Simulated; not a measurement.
**GdNi: parallel and opposed starts**

Does GdNi prefer parallel or opposed moments?

Method: PBE with U = 6 eV on Gd f; plane-wave spin-polarised DFT, collinear, PAW, self-consistent single point; PAW set soft_1.

## Step 1: Starting point

The structure is orthorhombic, space group Cmcm (No. 63). Conventional cell: a = 3.778 Å, b = 10.365 Å, c = 4.221 Å, α = 90.00°, β = 90.00°, γ = 90.00°. Nearest to Gd lie 7 Ni at 2.90 to 2.99 Å. Nearest to Ni lie 2 Ni at 2.58 Å and 7 Gd at 2.90 to 2.99 Å. Farther neighbours are not listed.

## Step 2: Order 1, typed as ferro ++++

The first start has every moment pointing the same way.

input.yaml reads:

```yaml
crystal:
  lattice:
    - [1.889, -5.1825, 0.0]
    - [1.889, 5.1825, 0.0]
    - [0.0, 0.0, 4.221]
  atoms:
    - { symbol: Gd, position: [0.86, 0.14, 0.25], spin: 7.0 }
    - { symbol: Gd, position: [0.14, 0.86, 0.75], spin: 7.0 }
    - { symbol: Ni, position: [0.572, 0.428, 0.25], spin: 1.0 }
    - { symbol: Ni, position: [0.428, 0.572, 0.75], spin: 1.0 }
magnetization:
  spin_polarized: true
kpoints:
  mp_grid: { grid: [10, 10, 10] }
hamiltonian:
  xc: pbe
  hubbard:
    sites: [{ species: Gd, l: f, u_eff: 6.0 }]
    projectors: ortho-atomic
  pseudopotentials: { kind: paw, paw: { folder: soft_1 } }
scf:
  occupations: { method: fermi_dirac, width: 0.05 }
  lower_state_search: "off"
checkpoint:
  write: ground.run
  compress: false
  write_wavefunctions: false
  write_every: 100000
```

Started as:

```bash
$ dft run input.yaml --threads 4 --pin off --max-ram 8192MiB --backend cpu --events-out ev --progress --plain --runs-dir out
```

Planned after this: start 2: antiferro +−+−; order 3, typed as antiferro q=(0,0,1/2) +−+−+−−+; run 4 (antiferro q=(0,1/2,1/2) +−+−−+−+); order 5, typed as antiferro q=(0,1/2,0) +−−++−−+; order 6, typed as antiferro q=(0,1/2,1/2) +−+−+−−+; energies of the orders. Settings of the main run: cutoff 420 eV, 10×10×10 k-mesh, Fermi-Dirac occupations, smearing width 0.05 eV, search for lower states off, start orbitals atoms, PAW set soft 1.

Q: Predict the largest site moment in that state.

The site moments add up to 14.03 μB, near the cell's 14.73 μB; the rest lies between the atoms. Of the runs that finished, the ferromagnetic state from the start «ferro ++++» lies lowest, with moments up to 7.13 μB, 12 meV a magnetic atom below the next, an antiferromagnetic state.

| Property | Result |
| --- | --- |
| lowest state found | ferromagnetic (started as ferro ++++) |
| largest site moment in that state | 7.13 μB |
| net moment a cell in that state | 14.7 μB |
| next state | antiferromagnetic, 12.1 meV a magnetic atom higher |

Measured cost of this study's runs, whether or not they are used above (SCF, PBE+U, spin-polarised, GdNi, cutoff 420 eV), all on 4 threads of Arm Neoverse V1, shared host:

| atoms | k-mesh | runs | wall time |
| --- | --- | --- | --- |
| 4 | 10×10×10 | 2 | 50 s to 1.7 min each |
| 8 | 10×10×5 | 1 | 2.5 min |
| 8 | 10×5×10 | 3 | 3 to 5.4 min each |

[Logs and program files are shortened in this print: banners, set-up blocks, solver, clock and traceback lines can be left out without a mark of their own.]

[Logs are printed without paths, hosts, clocks, repeated set-up lines and the standing remarks that a program may print on its own settings, such as how far it seeks lower states.]

[Hosts, paths, dates, database ids (printed as entryN), source tags and the programs' standing remarks are cut or masked in the printed files.]

[Where a cell is said to come from a database of computed structures, the database is the Materials Project.]
